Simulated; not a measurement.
# Collinear magnetic orders of Gd2In

Does Gd2In prefer parallel or opposed moments?

Calculated with an electronic-structure code; PBEsol with U = 6 eV on Gd f; plane-wave spin-polarised DFT, collinear, default PAW files, self-consistent single point.

## (1) The starting structure

It takes space group P6_3/mmc (No. 194, hexagonal). Conventional cell: a = 5.413 Å, b = 5.413 Å, c = 6.756 Å, α = 90.00°, β = 90.00°, γ = 120.00°. Nearest to Gd lie 5 In at 3.13 to 3.38 Å and 6 Gd at 3.55 Å. Nearest to Gd lie 8 Gd at 3.38 to 3.55 Å and 6 In at 3.55 Å. Nearest to In lie 11 Gd at 3.13 to 3.55 Å. Farther neighbours are not listed.

## (2) Run 1 (ferro ++++)

The first start has every moment pointing the same way.

input.yaml

```yaml
crystal:
  lattice:
    - [5.413, 0.0, 0.0]
    - [-2.7065, 4.6877955107, 0.0]
    - [0.0, 0.0, 6.756]
  atoms:
    - { symbol: Gd, position: [0.3333333333, 0.6666666667, 0.75], spin: 7.0 }
    - { symbol: Gd, position: [0.6666666667, 0.3333333333, 0.25], spin: 7.0 }
    - { symbol: Gd, position: [0.0, 0.0, 0.0], spin: 7.0 }
    - { symbol: Gd, position: [0.0, 0.0, 0.5], spin: 7.0 }
    - { symbol: In, position: [0.3333333333, 0.6666666667, 0.25] }
    - { symbol: In, position: [0.6666666667, 0.3333333333, 0.75] }
magnetization:
  spin_polarized: true
kpoints:
  mp_grid: { grid: [8, 8, 6] }
hamiltonian:
  xc: pbesol
  hubbard:
    sites: [{ species: Gd, l: f, u_eff: 6.0 }]
    projectors: ortho-atomic
scf:
  occupations: { method: fermi_dirac, width: 0.05 }
  lower_state_search: "off"
checkpoint:
  write: ground.run
  compress: false
  write_wavefunctions: false
  write_every: 100000
```

Command:

```sh
$ dft run input.yaml --threads 4 --pin off --max-ram 8192MiB --backend cpu --events-out ev --progress --plain --runs-dir out
```

Numbers of over 12 decimals in the logs are rounded to 6 here.

What it wrote:

```text
Engine: dft, x86_64-unknown-linux-gnu
Pseudopotentials: kind: paw
Pseudopotential: Gd, paw, valence charge 18, recommended cutoff 420 eV (normal), Gd.paw
Pseudopotential: In, paw, valence charge 13, recommended cutoff 420 eV (normal), In.paw
Functional definition: PBEsol
  exchange = pbesol_x
  correlation = pbesol_c
Crystal: 6 atoms, lattice volume = 171.434 Å³
Basis set: ecut = 420 eV, 3389 PW (Γ)
Bands: 76, of which v1, the nominal top of the filled ones, is band 49 counted from 1 (48 counted from 0)
Symmetry: 24 space group operations
Space group: P63/mmc (ITA 194), of the structure as read, at distance tolerance 5.6e-5 Å
Magnetic group: BNS 194.263 (UNI 1493), of the structure as read, at distance tolerance 5.6e-5 Å
k-points: 40 of 384
Non-local potential: Gd, projectors of the file, l = 0: 3, l = 1: 2, l = 2: 2, l = 3: 3
Non-local potential: In, projectors of the file, l = 0: 2, l = 1: 2, l = 2: 2, l = 3: 2
PAW form: soft (Blöchl's): semilocal exchange-correlation on the pseudo side does not see the compensation charge
PAW frozen core: Gd, regenerated for the run's functional, and the local potential with it (the file was generated under x = pbe(κ = 0.804, μ = 0.219515), c = pbe(β = 0.066725))
PAW frozen core: In, regenerated for the run's functional, and the local potential with it (the file was generated under x = pbe(κ = 0.804, μ = 0.219515), c = pbe(β = 0.066725))
PAW one-centre angular grid: Gd, 590 points (default); XC on 64 Gauss nodes
PAW one-centre angular grid: In, 590 points (default); XC on 64 Gauss nodes
Initial density: superposition of atomic densities (chi_scale 0.1, normalization cell, long waves kept (reshape's long-wave potential 0.00 eV rms))
Starting moments: Σ|m| = 28 μB on 4 of 6 sites
Initial wavefunctions: pseudopotential atomic-orbital guess
Functional: x = pbesol(κ = 0.804, μ = 0.123457), c = pbesol(β = 0.046)
SCF iter   1: F=—  HF=-47954.682217 eV  |F-HF|=—  |Δ(HF+E_count)|=         —  Δρ=2.60e-1 (↑2.16e-1 ↓2.60e-1)  dr2=4.94e0  dr2_m=8.87e1  M=32.748 μB ∫|m|=32.780 μB  β_m=1.00  ethr=3.10e-3  ⟨swp⟩=5.8  Hψ=20596  notcnv=0  defer=7
preconditioner: auto → Kerker (q_TF=auto, 2.485 Å⁻¹)  [metal: Δε(μ)=0.003 eV  Ē_g=13.305 eV  σ=0.050 eV  W_gap=0.01  n_scr=40 (ndim 8)  ℏωp=26.9 eV  f_vac=0.000  D(μ)=7.72/eV (n_scr^D=72)]
spin=Collinear: Kerker preconditioning applied to the charge; magnetization (m = ρ↑ − ρ↓) channel mixes plain (no charge-response kernel on spin).
SCF iter   2: F=—  HF=-47937.896695 eV  |F-HF|=—  |Δ(HF+E_count)|=    1.68e1  Δρ=3.31e-2 (↑1.17e-2 ↓3.31e-2)  dr2=2.14e0  dr2_m=4.76e-1  M=31.733 μB ∫|m|=31.834 μB  β_m=0.30  ethr=3.10e-3  ⟨swp⟩=2.5  Hψ=13934  notcnv=0  defer=447
SCF iter   3: F=—  HF=-47952.963475 eV  |F-HF|=—  |Δ(HF+E_count)|=    1.51e1  Δρ=1.67e-2 (↑1.67e-2 ↓1.64e-2)  dr2=1.25e-1  dr2_m=3.89e-1  M=31.278 μB ∫|m|=31.436 μB  β_m=0.30  ethr=2.19e-3  ⟨swp⟩=2.6  Hψ=12436  notcnv=0  defer=455
SCF iter   4: F=—  HF=-47959.053221 eV  |F-HF|=—  |Δ(HF+E_count)|=    6.09e0  Δρ=1.02e-2 (↑1.02e-2 ↓1.02e-2)  dr2=5.21e-2  dr2_m=1.53e-1  M=31.016 μB ∫|m|=31.208 μB  β_m=0.30  ethr=1.28e-4  ⟨swp⟩=3.5  Hψ=15446  notcnv=0  defer=448
SCF iter   5: F=—  HF=-47961.942334 eV  |F-HF|=—  |Δ(HF+E_count)|=    2.89e0  Δρ=7.50e-3 (↑7.50e-3 ↓6.24e-3)  dr2=2.75e-2  dr2_m=7.11e-2  M=30.862 μB ∫|m|=31.074 μB  β_m=0.30  ethr=5.31e-5  ⟨swp⟩=3.2  Hψ=13462  notcnv=0  defer=445
SCF iter   6: F=—  HF=-47963.306161 eV  |F-HF|=—  |Δ(HF+E_count)|=    1.36e0  Δρ=6.00e-3 (↑6.00e-3 ↓3.92e-3)  dr2=6.94e-3  dr2_m=3.76e-2  M=30.811 μB ∫|m|=31.025 μB  β_m=0.30  ethr=2.81e-5  ⟨swp⟩=3.0  Hψ=11846  notcnv=0  defer=445
SCF iter   7: F=—  HF=-47963.990559 eV  |F-HF|=—  |Δ(HF+E_count)|=   6.84e-1  Δρ=3.91e-3 (↑3.91e-3 ↓2.72e-3)  dr2=3.85e-3  dr2_m=1.65e-2  M=30.742 μB ∫|m|=30.962 μB  β_m=0.30  ethr=7.08e-6  ⟨swp⟩=2.7  Hψ=12688  notcnv=0  defer=443
SCF iter   8: F=—  HF=-47964.331180 eV  |F-HF|=—  |Δ(HF+E_count)|=   3.41e-1  Δρ=2.46e-3 (↑1.72e-3 ↓2.46e-3)  dr2=1.91e-3  dr2_m=6.43e-3  M=30.699 μB ∫|m|=30.921 μB  β_m=0.30  ethr=3.93e-6  ⟨swp⟩=3.0  Hψ=12582  notcnv=0  defer=443
SCF iter   9: F=—  HF=-47964.502476 eV  |F-HF|=—  |Δ(HF+E_count)|=   1.71e-1  Δρ=1.84e-3 (↑1.84e-3 ↓1.59e-3)  dr2=4.55e-4  dr2_m=4.55e-3  M=30.658 μB ∫|m|=30.885 μB  β_m=0.30  ethr=1.95e-6  ⟨swp⟩=2.2  Hψ=11255  notcnv=0  defer=442
Mixer restart at iter 9: flushing history
spin-set hold released at iteration 9 (site moments contracting): the magnetisation degrees of freedom join the quasi-Newton model from the next iteration; the mixer history was flushed
SCF iter  10: F=—  HF=-47964.586879 eV  |F-HF|=—  |Δ(HF+E_count)|=   8.44e-2  Δρ=1.28e-3 (↑1.28e-3 ↓1.13e-3)  dr2=3.91e-4  dr2_m=2.24e-3  M=30.627 μB ∫|m|=30.857 μB  β_m=0.65  ethr=4.65e-7  ⟨swp⟩=2.5  Hψ=11527  notcnv=0  defer=442
SCF iter  11: F=—  HF=-47964.672012 eV  |F-HF|=—  |Δ(HF+E_count)|=   8.51e-2  Δρ=3.45e-4 (↑3.45e-4 ↓2.22e-4)  dr2=2.40e-4  dr2_m=1.09e-4  M=30.544 μB ∫|m|=30.780 μB  β_m=0.82  ethr=3.99e-7  ⟨swp⟩=2.9  Hψ=12908  notcnv=0  defer=442
SCF iter  12: F=—  HF=-47964.672107 eV  |F-HF|=—  |Δ(HF+E_count)|=   9.56e-5  Δρ=9.84e-5 (↑9.84e-5 ↓7.48e-5)  dr2=5.26e-5  dr2_m=6.99e-6  M=30.536 μB ∫|m|=30.772 μB  β_m=0.91  ethr=2.45e-7  ⟨swp⟩=2.0  Hψ=6983  notcnv=0  defer=442
SCF iter  13: F=—  HF=-47964.672325 eV  |F-HF|=—  |Δ(HF+E_count)|=   2.18e-4  Δρ=2.28e-5 (↑2.28e-5 ↓1.90e-5)  dr2=4.53e-6  dr2_m=9.91e-8  M=30.532 μB ∫|m|=30.767 μB  β_m=0.84  ethr=5.37e-8  ⟨swp⟩=2.0  Hψ=7812  notcnv=0  defer=442
SCF iter  14: F=—  HF=-47964.672323 eV  |F-HF|=—  |Δ(HF+E_count)|=   2.11e-6  Δρ=1.94e-5 (↑1.94e-5 ↓1.07e-5)  dr2=1.05e-6  dr2_m=1.39e-7  M=30.533 μB ∫|m|=30.767 μB  β_m=0.85  ethr=4.62e-9  ⟨swp⟩=2.0  Hψ=9631  notcnv=0  defer=442
SCF iter  15: F=-47964.672323 eV  HF=-47964.672323 eV  |F-HF|=1.23e-8  |Δ(HF+E_count)|=   1.85e-7  Δρ=3.90e-6 (↑3.90e-6 ↓3.74e-6)  dr2=8.08e-8  dr2_m=6.68e-9  M=30.533 μB ∫|m|=30.767 μB  ethr=1.02e-10  ⟨swp⟩=2.3  Hψ=17909  notcnv=0
SCF 1 converged in 15 iterations: F = -47964.672323 eV  dr2 = 8.08e-8
  greatest PAW one-centre occupation: 0.999 electrons in one spin orbital (limit 2), on the Gd atom at site 3 (counted from 0), in its partial waves of l = 0
SCF converged after 15 iterations
Magnetization: 30.5328 μB (64.2664 up, 33.7336 down)
Absolute magnetization: 30.7658 μB (∫|ρ↑−ρ↓|, with the PAW one-centre terms)
Spin contamination: 0.0721 ħ² per cell (⟨S²⟩ above its minimum at these occupations)
Per-site moments (μB) at R_I (Å): [(7.252168, 1.289144), (7.252168, 1.289144), (7.449098, 1.393425), (7.449098, 1.393425), (-0.044716, 1.289144), (-0.044716, 1.289144)]
Free energy (F): -47964.672323 eV
Harris-Foulkes:  -47964.672323 eV  (|F-HF|=1.23e-8)
Internal energy: -47964.625700 eV  (E = F + TS)
E sigma→0 (E₀):  -47964.649011 eV
Entropy (-TS):   -0.046623 eV (-7.770 meV/atom)
Fermi energy:    12.392917 eV
--- Per-component energies (eV) ---
  E_band       = -195.465146
  E_kinetic    = 2111.039147
  E_local      = -10247.994574  (includes V_loc(G=0)·N_el)
  E_nonlocal   = 1883.445263
  E_hartree    = 4186.910002
  E_xc         = -1359.133314
  E_vxc        = -1216.564385  (∫ρ·V_xc dr)
  E_hubbard    = 0.219955  (on-site DFT+U / exact-exchange correction)
  E_vhub       = -83.614383  (the Hubbard potential's part of the band-sum identity)
  E_paw        = -33545.005957  (= ΣΔE_a)
  E_vpaw       = -1015.590450  (= ΣTr[D̂ρ^β])
  E_aug_tail   = 0.000051  (compensation charges beyond the density's cutoff)
  E_ewald      = -10997.222761
  E_core_change = 3.116488  (= ΣΔE_core)
  E_smearing   = -0.046623  (= −TS)
  E_closure    = -0.000000  (closes the sum)
  Σ components = -47964.672323   (vs F -47964.672323, Δ=0.00e0)
Occupation matrices written to <dir>
```

Elapsed: 31 s, on 4 threads of Intel Xeon Platinum 8259CL at 2.50GHz (Skylake/Cascade Lake), shared host; peak memory 1.3 GiB; 1.7 min of CPU time.

Reading the cycles: dr2 is the Hartree energy of the density residual (eV), the measure of convergence; HF is the Harris–Foulkes estimate of the energy, which meets the free energy F at convergence.

Site moment by atom:

```csv
atom,site moment (μB)
Gd1,7.25
Gd2,7.25
Gd3,7.45
Gd4,7.45
In5,-0.04
In6,-0.04
```

The run ends ferromagnetic, with moments up to 7.45 μB.

## (3) Run 2 (antiferro +−+−)

Now an order with opposed moments, at the same cutoff and smearing.

input.yaml, the sections that differ from step 2:

```yaml
crystal:
  lattice:
    - [5.413, 0.0, 0.0]
    - [-2.7065, 4.6877955107, 0.0]
    - [0.0, 0.0, 6.756]
  atoms:
    - { symbol: Gd, position: [0.3333333333, 0.6666666667, 0.75], spin: 7.0 }
    - { symbol: Gd, position: [0.6666666667, 0.3333333333, 0.25], spin: -7.0 }
    - { symbol: Gd, position: [0.0, 0.0, 0.0], spin: 7.0 }
    - { symbol: Gd, position: [0.0, 0.0, 0.5], spin: -7.0 }
    - { symbol: In, position: [0.3333333333, 0.6666666667, 0.25] }
    - { symbol: In, position: [0.6666666667, 0.3333333333, 0.75] }
output:
  write_density: true
  write_potential: true
  elf: true
  volumetric_format: npy
# magnetization, kpoints, hamiltonian, scf, checkpoint: as in step 2
```

What it wrote:

```text
[...]
Crystal: 6 atoms, lattice volume = 171.434 Å³
Basis set: ecut = 420 eV, 3389 PW (Γ)
Bands: 76, of which v1, the nominal top of the filled ones, is band 49 counted from 1 (48 counted from 0)
Symmetry: 6 space group operations
[...]
k-points: 50 of 384 (time reversal used)
[...]
Starting moments: Σ|m| = 28 μB on 4 of 6 sites
Starting magnetic order: altermagnet, g-wave, bulk spin-momentum locking; spin-degenerate planes through Γ normal to [0 0 1], [1 -1 0], [1 2 0], [2 1 0] of the run's lattice
[...]
SCF iter   1: F=—  HF=-47954.665442 eV  |F-HF|=—  |Δ(HF+E_count)|=         —  Δρ=2.39e-1 (↑2.39e-1 ↓2.39e-1)  dr2=4.70e0  dr2_m=8.88e1  M=0.000 μB ∫|m|=31.212 μB  β_m=1.00  ethr=3.10e-3  ⟨swp⟩=5.5  Hψ=27354  notcnv=0  defer=64
[...]
SCF iter  17: F=-47964.464730 eV  HF=-47964.464730 eV  |F-HF|=1.59e-8  |Δ(HF+E_count)|=   4.05e-7  Δρ=2.93e-6 (↑2.93e-6 ↓2.93e-6)  dr2=6.04e-8  dr2_m=5.38e-9  M=-0.000 μB ∫|m|=30.069 μB  ethr=1.02e-10  ⟨swp⟩=11.2  Hψ=45579  notcnv=0
SCF 1 converged in 17 iterations: F = -47964.464730 eV  dr2 = 6.04e-8
[...]
SCF converged after 17 iterations
Magnetization: -0.0000 μB (49.0000 up, 49.0000 down)
Absolute magnetization: 30.0733 μB (∫|ρ↑−ρ↓|, with the PAW one-centre terms)
[...]
Per-site moments (μB) at R_I (Å): [(7.189969, 1.289144), (-7.189969, 1.289144), (7.346223, 1.393425), (-7.346223, 1.393425), (0.00415359, 1.289144), (-0.00415361, 1.289144)]
Free energy (F): -47964.464730 eV
[...]
Internal energy: -47964.391513 eV  (E = F + TS)
E sigma→0 (E₀):  -47964.428121 eV
Entropy (-TS):   -0.073218 eV (-12.203 meV/atom)
Fermi energy:    12.488687 eV
[...]
--- Band table (eV; the first three rows and the last of 100) ---
  k-point 0 ↑: bands = [... 45 lower, 11.5554, 11.9276, 11.9276, 12.0340, 12.0340, 12.7841, 12.7841, 14.5450, ... 23 higher]
  k-point 1 ↑: bands = [... 45 lower, 11.6101, 11.6101, 11.7138, 12.2599, 12.2599, 12.8375, 12.8375, 13.8394, ... 23 higher]
  k-point 2 ↑: bands = [... 45 lower, 11.2639, 11.2639, 11.8407, 12.3641, 12.3641, 12.9597, 12.9597, 13.1392, ... 23 higher]
  k-point 49 ↓: bands = [... 45 lower, 11.0026, 11.5009, 11.7212, 12.7727, 12.9239, 13.0977, 13.2761, 13.5548, ... 23 higher]
Occupation matrices written to <dir>
```

It took 68 s on 4 threads; peak memory 1.5 GiB.

Site moment by atom:

```
atom  site moment (μB)
 Gd1              7.19
 Gd2             -7.19
 Gd3              7.35
 Gd4             -7.35
 In5              0.00
 In6              0.00
```

The run ends antiferromagnetic, with moments up to 7.35 μB, 34.6 meV an atom above the first run in free energy.

Spin density in the ac plane at fractional y = 0.333, with atoms of Gd and In within 0.2 Å of it.

Values in e/Å³, 18 rows by 15 columns, each cell a mean:
```
  0   0   0   0   0   0   0   0   0   0   0   0   0   0   0
  0   0   0   0   0   0   0   0   0   0   0   0   0   0   0
  0   0   0   0   0   0   0   0   0   0   0   0   0   0   0
  0   0   0   0   0   0   0   0   0   0   0   0   0   0   0
  0   0   0   0   0   0   0   0   0   0   0   0   0   0   0
  0   0   0   0   0   0   0   0   0   0   0   0   0   0   0
  0   0   0   0   0   0   0   0   0   0   0   0   0   0   0
  0   0   0   0   0   0   0   0   0   0   0   0   0   0   0
  0   0   0   0   0   0   0   0   0   0   0   0   0   0   0
  0   0   0   0   0   0   0   0   0   0   0   0   0   0   0
  0   0   0   0   0   0   0   0   0   0   0   0   0   0   0
  0   0   0   0   0   0   0   0   0  -1  -2  -1   0   0   0
  0   0   0   0   0   0   0   0  -1  -7  -9  -4   0   0   0
  0   0   0   0   0   0   0   0  -2  -9 -12  -5  -1   0   0
  0   0   0   0   0   0   0   0  -1  -3  -5  -2   0   0   0
  0   0   0   0   0   0   0   0   0   0   0   0   0   0   0
  0   0   0   0   0   0   0   0   0   0   0   0   0   0   0
  0   0   0   0   0   0   0   0   0   0   0   0   0   0   0
```
Columns run along a (5.4 Å), rows up along c (6.8 Å). Atoms in or near the plane, at fractional coordinates: Gd at (0.67, 0.25), In at (0.67, 0.75).

Valence density in the ac plane at fractional y = 0.333, with atoms of Gd and In within 0.2 Å of it. It is the smooth field of the valence electrons, not physical close to the nuclei.

Ten steps, logarithmic in the rise over the least value, from '_' (0 e/Å³) to '@' (12 e/Å³), each cell a mean:
```
__________________......______
______________..::----::..____
____________..::==****++--..__
____________..--**%%@@##==::..
____________..--**@@@@%%++::..
____________..::++##%%**==..__
______________..--====--::..__
________________....::....____
______________________________
__________________....________
________________::--==--..____
______________::++####**==..__
____________..--##@@@@%%++::__
____..______..==##@@@@%%**::__
____________..--**%%%%##++::__
______________..--++++==::____
________________..::::..______
______________________________
```
Columns run along a (5.4 Å), rows up along c (6.8 Å). Atoms in or near the plane, at fractional coordinates: Gd at (0.67, 0.25), In at (0.67, 0.75).

ELF in the ac plane at fractional y = 0.333, with atoms of Gd and In within 0.2 Å of it. It is the smooth field of the valence electrons, not physical close to the nuclei.

Values, 18 rows by 15 columns, each cell a mean:
```
0.22 0.15 0.12 0.13 0.18 0.29 0.42 0.46 0.42 0.38 0.37 0.39 0.44 0.45 0.36
0.29 0.18 0.15 0.16 0.22 0.36 0.46 0.40 0.29 0.27 0.27 0.28 0.34 0.44 0.43
0.34 0.22 0.18 0.19 0.27 0.40 0.43 0.29 0.26 0.20 0.18 0.23 0.27 0.36 0.45
0.36 0.23 0.19 0.20 0.29 0.41 0.39 0.27 0.20 0.04 0.02 0.11 0.25 0.30 0.44
0.36 0.23 0.18 0.20 0.28 0.41 0.38 0.27 0.17 0.02 0.00 0.07 0.24 0.30 0.44
0.34 0.21 0.16 0.17 0.27 0.40 0.41 0.27 0.24 0.12 0.08 0.17 0.26 0.33 0.45
0.30 0.17 0.12 0.14 0.22 0.37 0.45 0.34 0.27 0.26 0.25 0.26 0.29 0.41 0.44
0.24 0.14 0.10 0.11 0.17 0.31 0.44 0.45 0.37 0.31 0.30 0.33 0.41 0.46 0.39
0.20 0.13 0.11 0.11 0.16 0.26 0.38 0.41 0.37 0.33 0.32 0.34 0.39 0.40 0.33
0.23 0.17 0.15 0.15 0.20 0.27 0.28 0.20 0.14 0.13 0.14 0.13 0.16 0.24 0.28
0.32 0.29 0.26 0.28 0.31 0.31 0.19 0.12 0.24 0.43 0.48 0.35 0.16 0.13 0.25
0.41 0.44 0.43 0.43 0.44 0.33 0.15 0.25 0.62 0.79 0.81 0.74 0.45 0.16 0.21
0.44 0.52 0.51 0.52 0.50 0.33 0.16 0.45 0.79 0.70 0.60 0.79 0.67 0.26 0.20
0.44 0.53 0.53 0.53 0.50 0.33 0.17 0.49 0.81 0.59 0.42 0.76 0.71 0.28 0.19
0.42 0.49 0.49 0.49 0.47 0.32 0.15 0.35 0.74 0.80 0.78 0.80 0.58 0.20 0.19
0.36 0.37 0.35 0.36 0.37 0.31 0.15 0.15 0.42 0.65 0.69 0.56 0.28 0.12 0.21
0.26 0.22 0.20 0.20 0.24 0.27 0.21 0.13 0.13 0.21 0.23 0.17 0.12 0.16 0.25
0.21 0.15 0.13 0.13 0.17 0.25 0.32 0.30 0.25 0.22 0.21 0.23 0.27 0.32 0.29
```
Columns run along a (5.4 Å), rows up along c (6.8 Å). Atoms in or near the plane, at fractional coordinates: Gd at (0.67, 0.25), In at (0.67, 0.75).

## (4) Run 3 (antiferro ++−−)

A self-consistent run from these starting moments shows which magnetic state they lead to.

input.yaml, the sections that differ from step 3:

```yaml
crystal:
  lattice:
    - [5.413, 0.0, 0.0]
    - [-2.7065, 4.6877955107, 0.0]
    - [0.0, 0.0, 6.756]
  atoms:
    - { symbol: Gd, position: [0.3333333333, 0.6666666667, 0.75], spin: 7.0 }
    - { symbol: Gd, position: [0.6666666667, 0.3333333333, 0.25], spin: 7.0 }
    - { symbol: Gd, position: [0.0, 0.0, 0.0], spin: -7.0 }
    - { symbol: Gd, position: [0.0, 0.0, 0.5], spin: -7.0 }
    - { symbol: In, position: [0.3333333333, 0.6666666667, 0.25] }
    - { symbol: In, position: [0.6666666667, 0.3333333333, 0.75] }
# magnetization, kpoints, hamiltonian, scf, checkpoint: as in step 3
# output: removed
```

What it wrote:

```text
[...]
Crystal: 6 atoms, lattice volume = 171.434 Å³
Basis set: ecut = 420 eV, 3389 PW (Γ)
Bands: 76, of which v1, the nominal top of the filled ones, is band 49 counted from 1 (48 counted from 0)
Symmetry: 24 space group operations
[...]
k-points: 40 of 384
[...]
Starting moments: Σ|m| = 28 μB on 4 of 6 sites
[...]
Per-site moments (μB) at R_I (Å): [(7.062649, 1.289144), (7.062649, 1.289144), (-7.411550, 1.393425), (-7.411550, 1.393425), (0.00974973, 1.289144), (0.00974973, 1.289144)]
Free energy (F): -47964.389912 eV
[...]
Internal energy: -47964.332450 eV  (E = F + TS)
E sigma→0 (E₀):  -47964.361181 eV
Entropy (-TS):   -0.057462 eV (-9.577 meV/atom)
Fermi energy:    12.557412 eV
[...]
Occupation matrices written to <dir>
[key lines of the parts left out:]
SCF converged after 19 iterations
Magnetization: -1.1663 μB (48.4169 up, 49.5831 down)
```

Run time: 38 s. Hardware: 4 threads; peak memory 1.4 GiB.

Site moment by atom:

```
atom  site moment (μB)
 Gd1              7.06
 Gd2              7.06
 Gd3             -7.41
 Gd4             -7.41
 In5              0.01
 In6              0.01
```

The run ends ferrimagnetic, with moments up to 7.41 μB, 47.1 meV an atom above the first run in free energy.

(Part 1 of 2 ends here.)

[Logs and program files are shortened in this print: banners, set-up blocks, solver, clock and traceback lines can be left out without a mark of their own.]

[Logs are printed without paths, hosts, clocks, repeated set-up lines and the standing remarks that a program may print on its own settings, such as how far it seeks lower states.]

[Hosts, paths, dates, database ids (printed as entryN), source tags and the programs' standing remarks are cut or masked in the printed files.]

[Where a cell is said to come from a database of computed structures, the database is the Materials Project.]
